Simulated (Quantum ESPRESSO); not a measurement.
# Bands by layer and vacuum level of bilayer T-PtS2

Aim: the bands that angle-resolved photoemission would see on bilayer T-PtS2, and the vacuum level. Spin–orbit coupling is left out of the bands unless a step names it.

Program: Quantum ESPRESSO 7.5. Level of theory: DFT, PBE, plane waves, ultrasoft GBRV pseudopotentials, scalar-relativistic. Results are calculated unless marked as measured.

### Step 1. Starting point

It takes space group P-3m1 (No. 164, trigonal). Conventional cell: a = 3.543 Å, b = 3.543 Å, c = 5.039 Å, α = 90.00°, β = 90.00°, γ = 120.00°. Pt has 6 S at 2.34 Å nearest. Nearest to S lie 3 Pt at 2.34 Å. Farther neighbours and most contacts between anions are not listed.

### Step 2. The crystal that the slab is cut from: self-consistent run

The crystal itself, as given and without relaxation, is the reference for what the surface changes.

The input, scf.in:

```
&control
  calculation = 'scf'
  prefix = 'pes'
  outdir = './tmp'
  pseudo_dir = './pp'
  tprnfor = .true.
  tstress = .true.
/
&system
  ibrav = 0
  nat = 3
  ntyp = 2
  ecutwfc = 40.0
  ecutrho = 200.0
  occupations = 'smearing'
  nbnd = 26
  smearing = 'fd'
  degauss = 0.00147
/
&electrons
  conv_thr = 3e-09
  mixing_beta = 0.5
  electron_maxstep = 120
/
ATOMIC_SPECIES
Pt 195.0840 pt_pbe_v1.4.uspp.F.UPF
S 32.0600 s_pbe_v1.4.uspp.F.UPF
CELL_PARAMETERS angstrom
 3.543200000 0.000000000 0.000000000
 -1.771600000 3.068501211 0.000000000
 0.000000000 0.000000000 5.038800000
ATOMIC_POSITIONS crystal
Pt 0.000000000 0.000000000 0.000000000
S 0.666666667 0.333333333 0.773000000
S 0.333333333 0.666666667 0.227000000
K_POINTS automatic
12 12 6 0 0 0
```

Run with:

```console
$ OMP_NUM_THREADS=1 mpirun -n 8 pw.x -nk 8 -in scf.in > scf.out
```

The program printed:

```text
Program PWSCF v.7.5 starts

     This program is part of the open-source Quantum ESPRESSO suite
     for quantum simulation of materials; please cite
         "P. Giannozzi et al., J. Phys.:Condens. Matter 21 395502 (2009);
         "P. Giannozzi et al., J. Phys.:Condens. Matter 29 465901 (2017);
         "P. Giannozzi et al., J. Chem. Phys. 152 154105 (2020);
          URL
     in publications or presentations arising from this work. More details at

     Parallel version (MPI & OpenMP), running on       8 processor cores
     Number of MPI processes:                 8
     Threads/MPI process:                     1

     MPI processes distributed on     1 nodes
     6516 MiB available memory on the printing compute node when the environment starts

     Current dimensions of program PWSCF are:
     Max number of different atomic species (ntypx) = 10
     Max number of k-points (npk) =  40000
     Max angular momentum in pseudopotentials (lmaxx) =  4
     Message from routine setup:
     using ibrav=0 with symmetry is DISCOURAGED, use correct ibrav instead

     K-points division:     npool     =       8
     Subspace diagonalization in iterative solution of the eigenvalue problem:
     a serial algorithm will be used

     G-vector sticks info
     --------------------
     sticks:   dense  smooth     PW     G-vecs:    dense   smooth      PW
     Sum         613     499    151                17587    12717    2163

     Using Slab Decomposition

     bravais-lattice index     =            0
     lattice parameter (alat)  =       6.6957  a.u.
     unit-cell volume          =     369.6968 (a.u.)^3
     number of atoms/cell      =            3
     number of atomic types    =            2
     number of electrons       =        28.00
     number of Kohn-Sham states=           26
     kinetic-energy cutoff     =      40.0000  Ry
     charge density cutoff     =     200.0000  Ry
     scf convergence threshold =      3.0E-09
     mixing beta               =       0.5000
     number of iterations used =            8  plain     mixing
     Exchange-correlation=  SLA  PW   PBX  PBC
                           (   1   4   3   4   0   0   0)

     celldm(1)=   6.695678  celldm(2)=   0.000000  celldm(3)=   0.000000
     celldm(4)=   0.000000  celldm(5)=   0.000000  celldm(6)=   0.000000

     crystal axes: (cart. coord. in units of alat)
               a(1) = (   1.000000   0.000000   0.000000 )
               a(2) = (  -0.500000   0.866025   0.000000 )
               a(3) = (   0.000000   0.000000   1.422104 )

     reciprocal axes: (cart. coord. in units 2 pi/alat)
               b(1) = (  1.000000  0.577350 -0.000000 )
               b(2) = (  0.000000  1.154701  0.000000 )
               b(3) = (  0.000000 -0.000000  0.703183 )

     PseudoPot. # 1 for Pt read from file:
     ./pp/pt_pbe_v1.4.uspp.F.UPF
     Pseudo is Ultrasoft + core correction, Zval = 16.0
     Generated by new atomic code, or converted to UPF format
     Using radial grid of  985 points,  6 beta functions with:
                l(1) =   0
                l(2) =   0
                l(3) =   1
                l(4) =   1
                l(5) =   2
                l(6) =   2
     Q(r) pseudized with  8 coefficients,  rinner =    1.300   1.300   1.300
                                                       1.300   1.300

     PseudoPot. # 2 for S  read from file:
     ./pp/s_pbe_v1.4.uspp.F.UPF
     Pseudo is Ultrasoft + core correction, Zval =  6.0
     Generated by new atomic code, or converted to UPF format
     Using radial grid of  907 points,  6 beta functions with:
                l(1) =   0
                l(2) =   0
                l(3) =   1
                l(4) =   1
                l(5) =   2
                l(6) =   2
     Q(r) pseudized with  8 coefficients,  rinner =    1.300   1.300   1.300
                                                       1.300   1.300

     atomic species   valence    mass     pseudopotential
     Pt               16.00   195.08400     Pt( 1.00)
     S                 6.00    32.06000     S ( 1.00)

     12 Sym. Ops., with inversion, found

   Cartesian axes

     site n.     atom                  positions (alat units)
         1        Pt     tau(   1) = (   0.0000000   0.0000000   0.0000000  )
         2        S      tau(   2) = (   0.5000000   0.2886751   1.0992866  )
         3        S      tau(   3) = (  -0.0000000   0.5773503   0.3228177  )

     number of k points=   100  Fermi-Dirac smearing, width (Ry)=  0.0015

     Number of k-points >= 100: set verbosity='high' to print them.

     Dense  grid:    17587 G-vectors     FFT dimensions: (  32,  32,  45)

     Smooth grid:    12717 G-vectors     FFT dimensions: (  27,  27,  40)

     Estimated max dynamical RAM per process >      30.18 MB

     Estimated total dynamical RAM >     211.37 MB

     Initial potential from superposition of free atoms

     starting charge      27.4999, renormalised to      28.0000

     negative rho (up, down):  1.788E-01 0.000E+00
     Starting wfcs are   20 randomized atomic wfcs +    6 random wfcs

     total cpu time spent up to now is        1.2 secs

     per-process dynamical memory:    27.5 Mb

     Self-consistent Calculation

     iteration #  1     ecut=    40.00 Ry     beta= 0.50
     Davidson diagonalization with overlap
     ethr =  1.00E-02,  avg # of iterations =  6.7

     negative rho (up, down):  1.644E-01 0.000E+00

     total cpu time spent up to now is        3.4 secs

     total energy              =    -257.86418824 Ry
     estimated scf accuracy    <       2.32638210 Ry

     iteration #  2     ecut=    40.00 Ry     beta= 0.50
     Davidson diagonalization with overlap
     ethr =  8.31E-03,  avg # of iterations =  2.0

     negative rho (up, down):  1.686E-01 0.000E+00

     total cpu time spent up to now is        4.8 secs

     total energy              =    -258.55524318 Ry
     estimated scf accuracy    <       2.71961806 Ry

     iteration #  3     ecut=    40.00 Ry     beta= 0.50
     Davidson diagonalization with overlap
     ethr =  8.31E-03,  avg # of iterations =  1.0

     negative rho (up, down):  1.678E-01 0.000E+00

     total cpu time spent up to now is        6.0 secs

     total energy              =    -258.95385508 Ry
     estimated scf accuracy    <       0.01744001 Ry

     iteration #  4     ecut=    40.00 Ry     beta= 0.50
     Davidson diagonalization with overlap
     ethr =  6.23E-05,  avg # of iterations =  4.8

     negative rho (up, down):  1.672E-01 0.000E+00

     total cpu time spent up to now is        8.0 secs

     total energy              =    -258.95779878 Ry
     estimated scf accuracy    <       0.00259672 Ry

     iteration #  5     ecut=    40.00 Ry     beta= 0.50
     Davidson diagonalization with overlap
     ethr =  9.27E-06,  avg # of iterations =  3.3

     negative rho (up, down):  1.672E-01 0.000E+00

     total cpu time spent up to now is        9.6 secs

     total energy              =    -258.95786110 Ry
     estimated scf accuracy    <       0.00014921 Ry

     iteration #  6     ecut=    40.00 Ry     beta= 0.50
     Davidson diagonalization with overlap
     ethr =  5.33E-07,  avg # of iterations =  3.3

     negative rho (up, down):  1.673E-01 0.000E+00

     total cpu time spent up to now is       11.0 secs

     total energy              =    -258.95789701 Ry
     estimated scf accuracy    <       0.00000858 Ry

     iteration #  7     ecut=    40.00 Ry     beta= 0.50
     Davidson diagonalization with overlap
     ethr =  3.07E-08,  avg # of iterations =  3.3

     negative rho (up, down):  1.673E-01 0.000E+00

     total cpu time spent up to now is       12.6 secs

     total energy              =    -258.95790004 Ry
     estimated scf accuracy    <       0.00000019 Ry

     iteration #  8     ecut=    40.00 Ry     beta= 0.50
     Davidson diagonalization with overlap
     ethr =  6.64E-10,  avg # of iterations =  3.8

     negative rho (up, down):  1.673E-01 0.000E+00

     total cpu time spent up to now is       14.6 secs

     total energy              =    -258.95790025 Ry
     estimated scf accuracy    <       0.00000001 Ry

     iteration #  9     ecut=    40.00 Ry     beta= 0.50
     Davidson diagonalization with overlap
     ethr =  3.60E-11,  avg # of iterations =  2.2

     negative rho (up, down):  1.673E-01 0.000E+00

     total cpu time spent up to now is       16.1 secs

     End of self-consistent calculation

     Number of k-points >= 100: set verbosity='high' to print the bands.

     the Fermi energy is    11.1874 ev

!    total energy              =    -258.95790025 Ry
     estimated scf accuracy    <          1.5E-09 Ry
     smearing contrib. (-TS)   =      -0.00000000 Ry
     internal energy E=F+TS    =    -258.95790025 Ry

     The total energy is F=E-TS. E is the sum of the following terms:
     one-electron contribution =     -98.34599646 Ry
     hartree contribution      =      64.15393500 Ry
     xc contribution           =     -73.88697094 Ry
     ewald contribution        =    -150.87886785 Ry

     convergence has been achieved in   9 iterations

     negative rho (up, down):  1.673E-01 0.000E+00

     Forces acting on atoms (cartesian axes, Ry/au):

     atom    1 type  1   force =     0.00000000   -0.00000000    0.00000000
     atom    2 type  2   force =    -0.00000000   -0.00000000   -0.04858519
     atom    3 type  2   force =    -0.00000000   -0.00000000    0.04858519

     Total force =     0.068710     Total SCF correction =     0.000033

     Computing stress (Cartesian axis) and pressure

     negative rho (up, down):  1.673E-01 0.000E+00
          total   stress  (Ry/bohr**3)                   (kbar)     P=      111.25
   0.00079440   0.00000000  -0.00000000          116.86        0.00       -0.00
   0.00000000   0.00079440  -0.00000000            0.00      116.86       -0.00
  -0.00000000  -0.00000000   0.00068003           -0.00       -0.00      100.04

     XML data file, charge density, pseudopotentials, collected wavefunctions

     Called by init_run:

     Called by electrons:

     Called by c_bands:

     Called by *egterg:

     Called by h_psi:
                                        0.00s GPU  (     547 calls)

     General routines

     Parallel routines

=------------------------------------------------------------------------------=
   JOB DONE.
=------------------------------------------------------------------------------=
```

Elapsed: 17 s, on 8 MPI ranks of Arm Neoverse N1, shared host; 2.3 min of CPU time.

Numbers from this step:

```
free energy       : -3523.3017 eV
Fermi energy      : 11.19 eV
pressure          : 11.12 GPa
gap on the k-mesh : 0.8371 eV
```

At this level the gap is 0.84 eV on the k-mesh of the self-consistent run, which can miss the band edges.

(Part 1 of 8 ends here.)

[Logs are printed without paths, hosts, clocks, repeated set-up lines and the standing remarks that a program may print on its own settings, such as how far it seeks lower states.]

[Hosts, paths, dates, database ids (printed as entryN), source tags and the programs' standing remarks are cut or masked in the printed files.]

[Maps of the electrostatic potential energy from the unnamed code leave out the sawtooth potential of an applied field or a dipole correction, so their vacuum need not be flat; work functions include it.]
